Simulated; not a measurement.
# Charge state 0 of Zn_B in B (R-3m)

Wanted: the geometry of Zn_B at charge 0 in B (R-3m), and the states that it brings. We take a cell of 96 host atoms with 1 B taken out and 1 Zn put in.

Program: an electronic-structure code. Level of theory: plane-wave PAW DFT, PBEsol; relaxation and single points of a defect supercell. Results are calculated unless marked as measured.

### 1. Set-up

The cell holds 96 atoms: 95 B and 1 Zn. Its edges and angles: a = 10.057 Å, b = 10.057 Å, c = 10.057 Å, α = 58.0°, β = 58.0°, γ = 58.0°. It derives from B (space group R-3m). Nearest the centre at fractional (0.611, 0.611, 0.315): Zn80 at 0.00 Å, B58 at 1.77 Å, B35 at 1.77 Å, B74 at 1.79 Å, B29 at 1.79 Å, B52 at 1.79 Å, B81 at 1.99 Å, B79 at 1.99 Å.

Screening for the image-charge correction: ε∞ = (10.40, 10.40, 7.74), ε0 = (10.58, 10.58, 7.78), from a response run on this crystal (DFPT, PBEsol) at that run's own cell.

The cell's shortest repeat is 9.8 Å.

Spin is on, and the cell's moment is fixed at 1 μB.

### 2. Relaxing the atoms, PBEsol

Random displacements of about 0.05 Å break the site symmetry at the start, so that the relaxation can reach a distorted minimum if there is one. Forces are taken at one point at (¼, ¼, ¼). The electron count is odd, so at least one spin is unpaired; this run locks the moment at 1 μB.

File q0_M1.relax/input.yaml:

```yaml
crystal:
  lattice:
    - [2.43814393, 1.40766305, 4.16643309]
    - [-2.43814393, 1.40766305, 4.16643309]
    - [0.0, -2.8153261, 4.16643309]
  atoms:
    - { symbol: B, position: [0.01061714, 0.65382302, 0.01061714] }
    - { symbol: B, position: [0.01061714, 0.01061714, 0.65382302] }
    - { symbol: B, position: [0.65382302, 0.01061714, 0.01061714] }
    - { symbol: B, position: [0.34617698, 0.98938286, 0.98938286] }
    - { symbol: B, position: [0.98938286, 0.34617698, 0.98938286] }
    - { symbol: B, position: [0.98938286, 0.98938286, 0.34617698] }
    - { symbol: B, position: [0.22158835, 0.62980812, 0.22158835] }
    - { symbol: B, position: [0.22158835, 0.22158835, 0.62980812] }
    - { symbol: B, position: [0.62980812, 0.22158835, 0.22158835] }
    - { symbol: B, position: [0.37019188, 0.77841165, 0.77841165] }
    - { symbol: B, position: [0.77841165, 0.37019188, 0.77841165] }
    - { symbol: B, position: [0.77841165, 0.77841165, 0.37019188] }
  supercell: [2, 2, 2]
  defects: [{ substitution: { at: 79, symbol: Zn } }]
basis:
  ecutwfc: 420
  xc_grid: 2
hamiltonian:
  xc: pbesol
  pseudopotentials: { kind: paw, paw: { folder: soft_1 }, xc_functional: pbe }
kpoints:
  mp_grid: { grid: [1, 1, 1], shift: [0.25, 0.25, 0.25] }
magnetization:
  spin_polarized: true
  initial_magnetization: 1
  spin_locking: { lock_magnetization: hard }
scf:
  occupations: { method: fixed }
  max_iter: 80
output:
  forces: true
  charged_corrections: { epsilon: [10.4, 10.4, 7.74], static_epsilon: [10.58, 10.58, 7.78] }
relax:
  f_tol: 0.02
  max_steps: 80
  random_displacement: { amplitude: 0.05, seed: 7122 }
checkpoint:
  write: "../q0_M1.relax.run"
  compress: false
  write_wavefunctions: true
  write_every: 100000
```

On the command line:

```sh
$ dft run input.yaml --threads 4 --pin off --max-ram 7536MiB --backend cpu --events-out ev --progress --plain --runs-dir out
```

Numbers of over 12 decimals in the logs are rounded to 6 here.

Log:

```text
[... repeated set-up lines and file paths are left out, and long positions are rounded to six places ...]
Engine: dft, aarch64-unknown-linux-gnu
Pseudopotentials: kind: paw
Pseudopotential: B, paw, valence charge 3, recommended cutoff 420 eV (normal), soft_1/B.paw
Pseudopotential: Zn, paw, valence charge 12, recommended cutoff 420 eV (normal), soft_1/Zn.paw
Functional definition: PBEsol
  exchange = pbesol_x
  correlation = pbesol_c
Crystal: 96 atoms, lattice volume = 686.379 Å³
Basis set: ecut = 420 eV, 13449 PW (Γ), exchange–correlation on 144×144×144 points (8 copies of the dense FFT grid, shifted against one another)
Bands: 245, of which v1, the nominal top of the filled ones, is band 149 counted from 1 (148 counted from 0)
Symmetry: 1 space group operations
k-points: 1
Non-local potential: B, projectors of the file, l = 0: 2, l = 1: 2, l = 2: 1
Non-local potential: Zn, projectors of the file, l = 0: 2, l = 1: 2, l = 2: 3, l = 3: 1
PAW form: soft (Blöchl's): semilocal exchange-correlation on the pseudo side does not see the compensation charge
PAW frozen core: B, regenerated for the run's functional, and the local potential with it (the file was generated under x = pbe(κ = 0.804, μ = 0.219515), c = pbe(β = 0.066725))
PAW frozen core: Zn, regenerated for the run's functional, and the local potential with it (the file was generated under x = pbe(κ = 0.804, μ = 0.219515), c = pbe(β = 0.066725))
PAW one-centre angular grid: B, 110 points (default); XC on 64 Gauss nodes
PAW one-centre angular grid: Zn, 590 points (default); XC on 64 Gauss nodes
Initial density: superposition of atomic densities (chi_scale 0.1, normalization cell, long waves kept (reshape's long-wave potential 0.15 eV rms))
Starting moments: Σ|m| = 1 μB on 96 of 96 sites
Initial wavefunctions: pseudopotential atomic-orbital guess
Functional: x = pbesol(κ = 0.804, μ = 0.123457), c = pbesol(β = 0.046)
SCF iter   1: F=—  HF=-17810.135704 eV  |F-HF|=—  |Δ(HF+E_count)|=         —  Δρ=4.91e-2 (↑4.91e-2 ↓4.91e-2)  dr2=9.92e1  dr2_m=1.94e-2  M=1.000 μB ∫|m|=1.003 μB  β_m=0.30  ethr=3.10e-3  ⟨swp⟩=4.0  Hψ=2076  notcnv=0  defer=184
preconditioner: auto → Resta (q_TF=auto, 2.373 Å⁻¹)  ε∞=4.5  [insulator: Δε(μ)=0.411 eV  Ē_g=12.965 eV  n_scr=168 (ndim 8)  ℏωp=24.4 eV  f_vac=0.000  ε∞_Penn≈4.5]
spin=Collinear: Resta preconditioning applied to the charge; magnetization (m = ρ↑ − ρ↓) channel mixes plain (no charge-response kernel on spin).
SCF iter   2: F=—  HF=-17791.827623 eV  |F-HF|=—  |Δ(HF+E_count)|=    1.83e1  Δρ=3.40e-2 (↑3.40e-2 ↓3.37e-2)  dr2=4.65e1  dr2_m=1.09e-2  M=1.000 μB ∫|m|=1.015 μB  β_m=0.60  ethr=3.10e-3  ⟨swp⟩=2.0  Hψ=788  notcnv=0  defer=182
SCF iter   3: F=—  HF=-17777.315002 eV  |F-HF|=—  |Δ(HF+E_count)|=    1.45e1  Δρ=2.25e-2 (↑2.14e-2 ↓2.25e-2)  dr2=8.53e0  dr2_m=3.38e-3  M=1.000 μB ∫|m|=1.083 μB  β_m=0.49  ethr=3.10e-3  ⟨swp⟩=3.0  Hψ=828  notcnv=0  defer=184
SCF iter   4: F=—  HF=-17775.143814 eV  |F-HF|=—  |Δ(HF+E_count)|=    2.17e0  Δρ=5.16e-3 (↑5.09e-3 ↓5.16e-3)  dr2=7.68e-1  dr2_m=2.86e-4  M=1.000 μB ∫|m|=1.092 μB  β_m=0.60  ethr=2.87e-3  ⟨swp⟩=2.0  Hψ=788  notcnv=0  defer=178
SCF iter   5: F=—  HF=-17774.991809 eV  |F-HF|=—  |Δ(HF+E_count)|=   1.52e-1  Δρ=1.24e-3 (↑1.20e-3 ↓1.24e-3)  dr2=5.56e-2  dr2_m=4.54e-5  M=1.000 μB ∫|m|=1.102 μB  β_m=0.74  ethr=2.59e-4  ⟨swp⟩=2.0  Hψ=751  notcnv=0  defer=187
SCF iter   6: F=—  HF=-17775.001376 eV  |F-HF|=—  |Δ(HF+E_count)|=   9.57e-3  Δρ=3.74e-4 (↑3.74e-4 ↓3.72e-4)  dr2=5.31e-3  dr2_m=6.18e-7  M=1.000 μB ∫|m|=1.105 μB  β_m=0.85  ethr=1.87e-5  ⟨swp⟩=3.0  Hψ=544  notcnv=0  defer=189
SCF iter   7: F=—  HF=-17775.004768 eV  |F-HF|=—  |Δ(HF+E_count)|=   3.39e-3  Δρ=1.70e-4 (↑1.58e-4 ↓1.70e-4)  dr2=1.15e-3  dr2_m=5.36e-7  M=1.000 μB ∫|m|=1.106 μB  β_m=0.89  ethr=1.79e-6  ⟨swp⟩=2.0  Hψ=585  notcnv=0  defer=189
SCF iter   8: F=—  HF=-17775.004951 eV  |F-HF|=—  |Δ(HF+E_count)|=   1.83e-4  Δρ=6.05e-5 (↑5.83e-5 ↓6.05e-5)  dr2=1.17e-4  dr2_m=2.12e-8  M=1.000 μB ∫|m|=1.105 μB  β_m=0.90  ethr=3.86e-7  ⟨swp⟩=2.5  Hψ=538  notcnv=0  defer=189
SCF iter   9: F=-17775.004955 eV  HF=-17775.004957 eV  |F-HF|=1.89e-6  |Δ(HF+E_count)|=   5.92e-6  Δρ=1.11e-5 (↑1.11e-5 ↓1.11e-5)  dr2=6.23e-6  dr2_m=9.87e-10  M=1.000 μB ∫|m|=1.105 μB  ethr=3.37e-9  ⟨swp⟩=3.0  Hψ=1672  notcnv=0
SCF 1 converged in 9 iterations: F = -17775.004955 eV  dr2 = 6.23e-6
  greatest PAW one-centre occupation: 0.983 electrons in one spin orbital (limit 2), on the Zn atom at site 79 (counted from 0), in its partial waves of l = 2
relax step   1: F+E_penalty+E_count = -17775.00495512 eV  Δ(F+E_penalty+E_count) = +0.000e0 eV  max|allowed force component| = 1.130e1 eV/Å  Δτ_max = 0.0000 Å  (9 SCF iters, dr2 threshold 1.00e-5 eV, accepted)
[... the SCF cycles and remarks between the steps are left out from here to the last step ...]
relax step   2: F+E_penalty+E_count = -17778.80826669 eV  Δ(F+E_penalty+E_count) = -3.803e0 eV  max|allowed force component| = 7.499e0 eV/Å  Δτ_max = 0.0903 Å  (6 SCF iters, dr2 threshold 1.00e-4 eV, accepted)
relax step   3: F+E_penalty+E_count = -17780.84800748 eV  Δ(F+E_penalty+E_count) = -2.040e0 eV  max|allowed force component| = 1.370e0 eV/Å  Δτ_max = 0.2000 Å  (7 SCF iters, dr2 threshold 1.00e-4 eV, accepted)
relax step   4: F+E_penalty+E_count = -17781.08581271 eV  Δ(F+E_penalty+E_count) = -2.378e-1 eV  max|allowed force component| = 5.692e-1 eV/Å  Δτ_max = 0.0621 Å  (6 SCF iters, dr2 threshold 1.00e-4 eV, accepted)
relax step   5: F+E_penalty+E_count = -17781.07288185 eV  Δ(F+E_penalty+E_count) = +1.293e-2 eV  max|allowed force component| = 5.684e-1 eV/Å  Δτ_max = 0.2000 Å  (7 SCF iters, dr2 threshold 2.03e-5 eV, rejected (line search))
relax step   6: F+E_penalty+E_count = -17781.15465038 eV  Δ(F+E_penalty+E_count) = -6.884e-2 eV  max|allowed force component| = 1.548e-1 eV/Å  Δτ_max = 0.0953 Å  (8 SCF iters, accepted)
relax step   7: F+E_penalty+E_count = -17781.15920420 eV  Δ(F+E_penalty+E_count) = -4.554e-3 eV  max|allowed force component| = 6.165e-2 eV/Å  Δτ_max = 0.0358 Å  (6 SCF iters, dr2 threshold 1.77e-6 eV, accepted)
relax step   8: F+E_penalty+E_count = -17781.15964681 eV  Δ(F+E_penalty+E_count) = -4.426e-4 eV  max|allowed force component| = 3.876e-2 eV/Å  Δτ_max = 0.0139 Å  (7 SCF iters, accepted)
relax step   9: F+E_penalty+E_count = -17781.15919955 eV  Δ(F+E_penalty+E_count) = +4.473e-4 eV  max|allowed force component| = 3.936e-2 eV/Å  Δτ_max = 0.0103 Å  (6 SCF iters, rejected (line search))
SCF iter   1: F=—  HF=-17781.160255 eV  |F-HF|=—  |Δ(HF+E_count)|=         —  Δρ=1.73e-4 (↑1.73e-4 ↓1.73e-4)  dr2=1.64e-3  dr2_m=1.66e-6  M=1.000 μB ∫|m|=1.108 μB  β_m=0.30  ethr=3.98e-6  ⟨swp⟩=5.0  Hψ=923  notcnv=0  defer=189
SCF iter   2: F=—  HF=-17781.160019 eV  |F-HF|=—  |Δ(HF+E_count)|=   2.36e-4  Δρ=1.12e-4 (↑1.12e-4 ↓1.12e-4)  dr2=4.85e-4  dr2_m=7.97e-7  M=1.000 μB ∫|m|=1.108 μB  β_m=0.50  ethr=5.53e-7  ⟨swp⟩=1.0  Hψ=506  notcnv=0  defer=182
SCF iter   3: F=—  HF=-17781.159899 eV  |F-HF|=—  |Δ(HF+E_count)|=   1.19e-4  Δρ=2.95e-5 (↑2.93e-5 ↓2.95e-5)  dr2=1.89e-5  dr2_m=5.88e-8  M=1.000 μB ∫|m|=1.108 μB  β_m=0.63  ethr=1.63e-7  ⟨swp⟩=2.0  Hψ=473  notcnv=0  defer=176
SCF iter   4: F=—  HF=-17781.160081 eV  |F-HF|=—  |Δ(HF+E_count)|=   1.82e-4  Δρ=2.22e-5 (↑2.08e-5 ↓2.22e-5)  dr2=7.55e-6  dr2_m=7.36e-9  M=1.000 μB ∫|m|=1.108 μB  β_m=0.51  ethr=6.37e-9  ⟨swp⟩=2.0  Hψ=584  notcnv=0  defer=176
SCF iter   5: F=—  HF=-17781.160079 eV  |F-HF|=—  |Δ(HF+E_count)|=   2.58e-6  Δρ=3.14e-6 (↑3.13e-6 ↓3.14e-6)  dr2=3.70e-7  dr2_m=4.97e-10  M=1.000 μB ∫|m|=1.108 μB  β_m=0.72  ethr=2.54e-9  ⟨swp⟩=2.0  Hψ=554  notcnv=0  defer=176
SCF iter   6: F=-17781.160079 eV  HF=-17781.160079 eV  |F-HF|=2.53e-9  |Δ(HF+E_count)|=   3.23e-9  Δρ=9.02e-7 (↑8.90e-7 ↓9.02e-7)  dr2=4.21e-8  dr2_m=2.66e-11  M=1.000 μB ∫|m|=1.108 μB  ethr=3.37e-11  ⟨swp⟩=4.0  Hψ=1360  notcnv=0
SCF 10 converged in 6 iterations: F = -17781.160079 eV  dr2 = 4.21e-8
relax step  10: F+E_penalty+E_count = -17781.16007864 eV  Δ(F+E_penalty+E_count) = -4.318e-4 eV  max|allowed force component| = 1.776e-2 eV/Å  Δτ_max = 0.0052 Å  (6 SCF iters, accepted)
NSCF: frozen V_eff on 1 k-points
the band table was solved once a step of the walk had ended and its energy, with any forces and stress, was formed, with the checks that follow a solve (2466 applications of the Hamiltonian). They found nothing against the state; [...]
SCF converged after 6 iterations
Stability checked in part: among states of this total moment the steps that led to this state did not find it unstable. No probe was made; neither looks for a lower state of another moment (fixed_total_moment; see scf.lower_state_search)
Magnetization: 1.0000 μB (149.0000 up, 148.0000 down)
Absolute magnetization: 1.1091 μB (∫|ρ↑−ρ↓|, with the PAW one-centre terms)
Spin contamination: 0.0008 ħ² per cell (⟨S²⟩ above its minimum at these occupations)
Per-site moments (μB) at R_I (Å): [(0.00437592, 0.687434), (-0.000982708, 0.686104), (0.0043755, 0.687423), [... 93 left out ...]
Free energy (F): -17781.160079 eV
Harris-Foulkes:  -17781.160079 eV  (|F-HF|=2.53e-9)
Internal energy: -17781.160079 eV  (E = F + TS)
E sigma→0 (E₀):  -17781.160079 eV
Fermi energy:    9.715220 (↑ 9.715220, ↓ 9.131445) eV
--- Per-component energies (eV) ---
  E_band       = 823.594625
  E_kinetic    = 4952.389961
  E_local      = -4880.283689  (includes V_loc(G=0)·N_el)
  E_nonlocal   = 1563.466458
  E_hartree    = 1802.988809
  E_xc         = -3209.956874
  E_vxc        = -3753.153000  (∫ρ·V_xc dr)
  E_paw        = -8987.461106  (= ΣΔE_a)
  E_vpaw       = -664.803116  (= ΣTr[D̂ρ^β])
  E_aug_tail   = 0.000412  (compensation charges beyond the density's cutoff)
  E_ewald      = -9024.498943
  E_core_change = 2.194892  (= ΣΔE_core)
  E_smearing   = -0.000000  (= −TS)
  E_closure    = -0.000000  (closes the sum)
  Σ components = -17781.160079   (vs F -17781.160079, Δ=0.00e0)
--- Forces (eV/Å), atoms counted from 1 ---
  atom   1  B      0.00116650    -0.00112628    -0.00335319
  atom   2  B      0.00040470     0.00026904    -0.00334633
  [... 26 atoms left out ...]
  atom  29  B      0.00035967     0.00175982    -0.00281710
  [... 5 atoms left out ...]
  atom  35  B      0.00188961     0.00642502    -0.00032997
  atom  36  B      0.00287435    -0.00076703    -0.00042752
  [... 15 atoms left out ...]
  atom  52  B      0.00031007     0.00061165    -0.00166694
  [... 5 atoms left out ...]
  atom  58  B     -0.00177377     0.00314967     0.00002710
  [... 1 atom left out ...]
  atom  60  B     -0.00130936     0.00019929    -0.00059543
  [... 13 atoms left out ...]
  atom  74  B     -0.00010835    -0.00061816    -0.00819829
  [... 4 atoms left out ...]
  atom  79  B      0.00830055    -0.01216232    -0.00185807
  atom  80  Zn    -0.00246353     0.01776114    -0.00250685
  atom  81  B     -0.00681131    -0.00741335    -0.00176480
  [... 15 atoms left out ...]
  max |Σ_I F_I| component: 1.12e-5 eV/Å
--- Band table (eV) ---
  k-point 0 ↑: bands = ["-6.9059", "-6.5198", "-6.1068", "-6.0907", [... 237 left out ...] "18.9656", "19.0152", "19.0247", "19.0805"]
  k-point 0 ↓: bands = ["-6.8865", "-6.4991", "-6.0823", "-6.0669", [... 237 left out ...] "18.9855", "19.0335", "19.0437", "19.0957"]
--- Relaxed structure (10 steps of the walk, 8 accepted, 0 SCFs on fresh bases) ---
  F+E_penalty+E_count = -17781.16007864 eV   max|allowed force component| = 1.776e-2 eV/Å
  atoms:
    - { symbol: B, position: [0.003495, 0.326475, 0.007463] }
    - { symbol: B, position: [0.004672, 0.004384, 0.326654] }
    [... 26 atoms left out ...]
    - { symbol: B, position: [0.481571, 0.668820, 0.519602] }
    [... 5 atoms left out ...]
    - { symbol: B, position: [0.378019, 0.686459, 0.396072] }
    - { symbol: B, position: [0.398923, 0.880506, 0.184330] }
    [... 15 atoms left out ...]
    - { symbol: B, position: [0.669113, 0.481284, 0.519593] }
    [... 5 atoms left out ...]
    - { symbol: B, position: [0.686760, 0.377737, 0.396040] }
    [... 1 atom left out ...]
    - { symbol: B, position: [0.880776, 0.398643, 0.184339] }
    [... 13 atoms left out ...]
    - { symbol: B, position: [0.501097, 0.500816, 0.331817] }
    [... 4 atoms left out ...]
    - { symbol: B, position: [0.623600, 0.824395, 0.087945] }
    - { symbol: Zn, position: [0.635986, 0.635684, 0.299159] }
    - { symbol: B, position: [0.824669, 0.623309, 0.087961] }
    [... 15 atoms left out ...]
```

Run time: 2.2 min. Hardware: 4 threads of Arm Neoverse V2, shared host; peak memory 2.1 GiB.

Step by step:

| step | energy less that of the first step (eV) | largest force component (eV/Å) |
| --- | --- | --- |
| 1 | 0.0000 | 11.3048 |
| 2 | -3.8033 | 7.4990 |
| 3 | -5.8431 | 1.3702 |
| 4 | -6.0809 | 0.5692 |
| 5 | -6.0679 | 0.5684 |
| 6 | -6.1497 | 0.1548 |
| 7 | -6.1542 | 0.0616 |
| 8 | -6.1547 | 0.0388 |
| 9 | -6.1542 | 0.0394 |
| 10 | -6.1551 | 0.0178 |

Relaxation steps 5, 9 were tried and not accepted.

The atoms that moved most (Å, from the sites as typed, ahead of the random displacement, the mean shift of all atoms taken out):

| atom | dx | dy | dz | length |
| --- | --- | --- | --- | --- |
| Zn80 | 0.000 | 0.233 | 0.286 | 0.369 |
| B29 | -0.045 | -0.186 | 0.062 | 0.201 |
| B52 | 0.045 | -0.186 | 0.062 | 0.201 |
| B79 | 0.015 | 0.194 | -0.005 | 0.195 |
| B81 | -0.015 | 0.194 | -0.005 | 0.195 |
| B94 | -0.048 | 0.110 | -0.026 | 0.123 |
| B95 | 0.048 | 0.110 | -0.026 | 0.123 |
| B18 | 0.000 | -0.103 | -0.016 | 0.105 |

The largest force component ends at 0.0178 eV/Å, within the tolerance of 0.02 eV/Å. The energy fell by 6.16 eV, counted from the randomly displaced start.

Neighbours of Zn80 at the end:

| atom | distance (Å) |
| --- | --- |
| B81 | 1.971 |
| B79 | 1.972 |
| B52 | 2.006 |
| B29 | 2.006 |
| B58 | 2.094 |
| B35 | 2.094 |
| B74 | 2.189 |
| B60 | 2.601 |
| B36 | 2.601 |

(Continued in part 2 of 2.)

[Logs are printed without paths, hosts, clocks, repeated set-up lines and the standing remarks that a program may print on its own settings, such as how far it seeks lower states.]

[Hosts, paths, dates, database ids (printed as entryN), source tags and the programs' standing remarks are cut or masked in the printed files.]

[A defect's name tells the site on which it was built; relaxed atoms can leave that site.]

[For some hosts the program warned that the k-mesh of the response run may be too coarse for force constants and the static dielectric constant; such warnings are not shown here.]
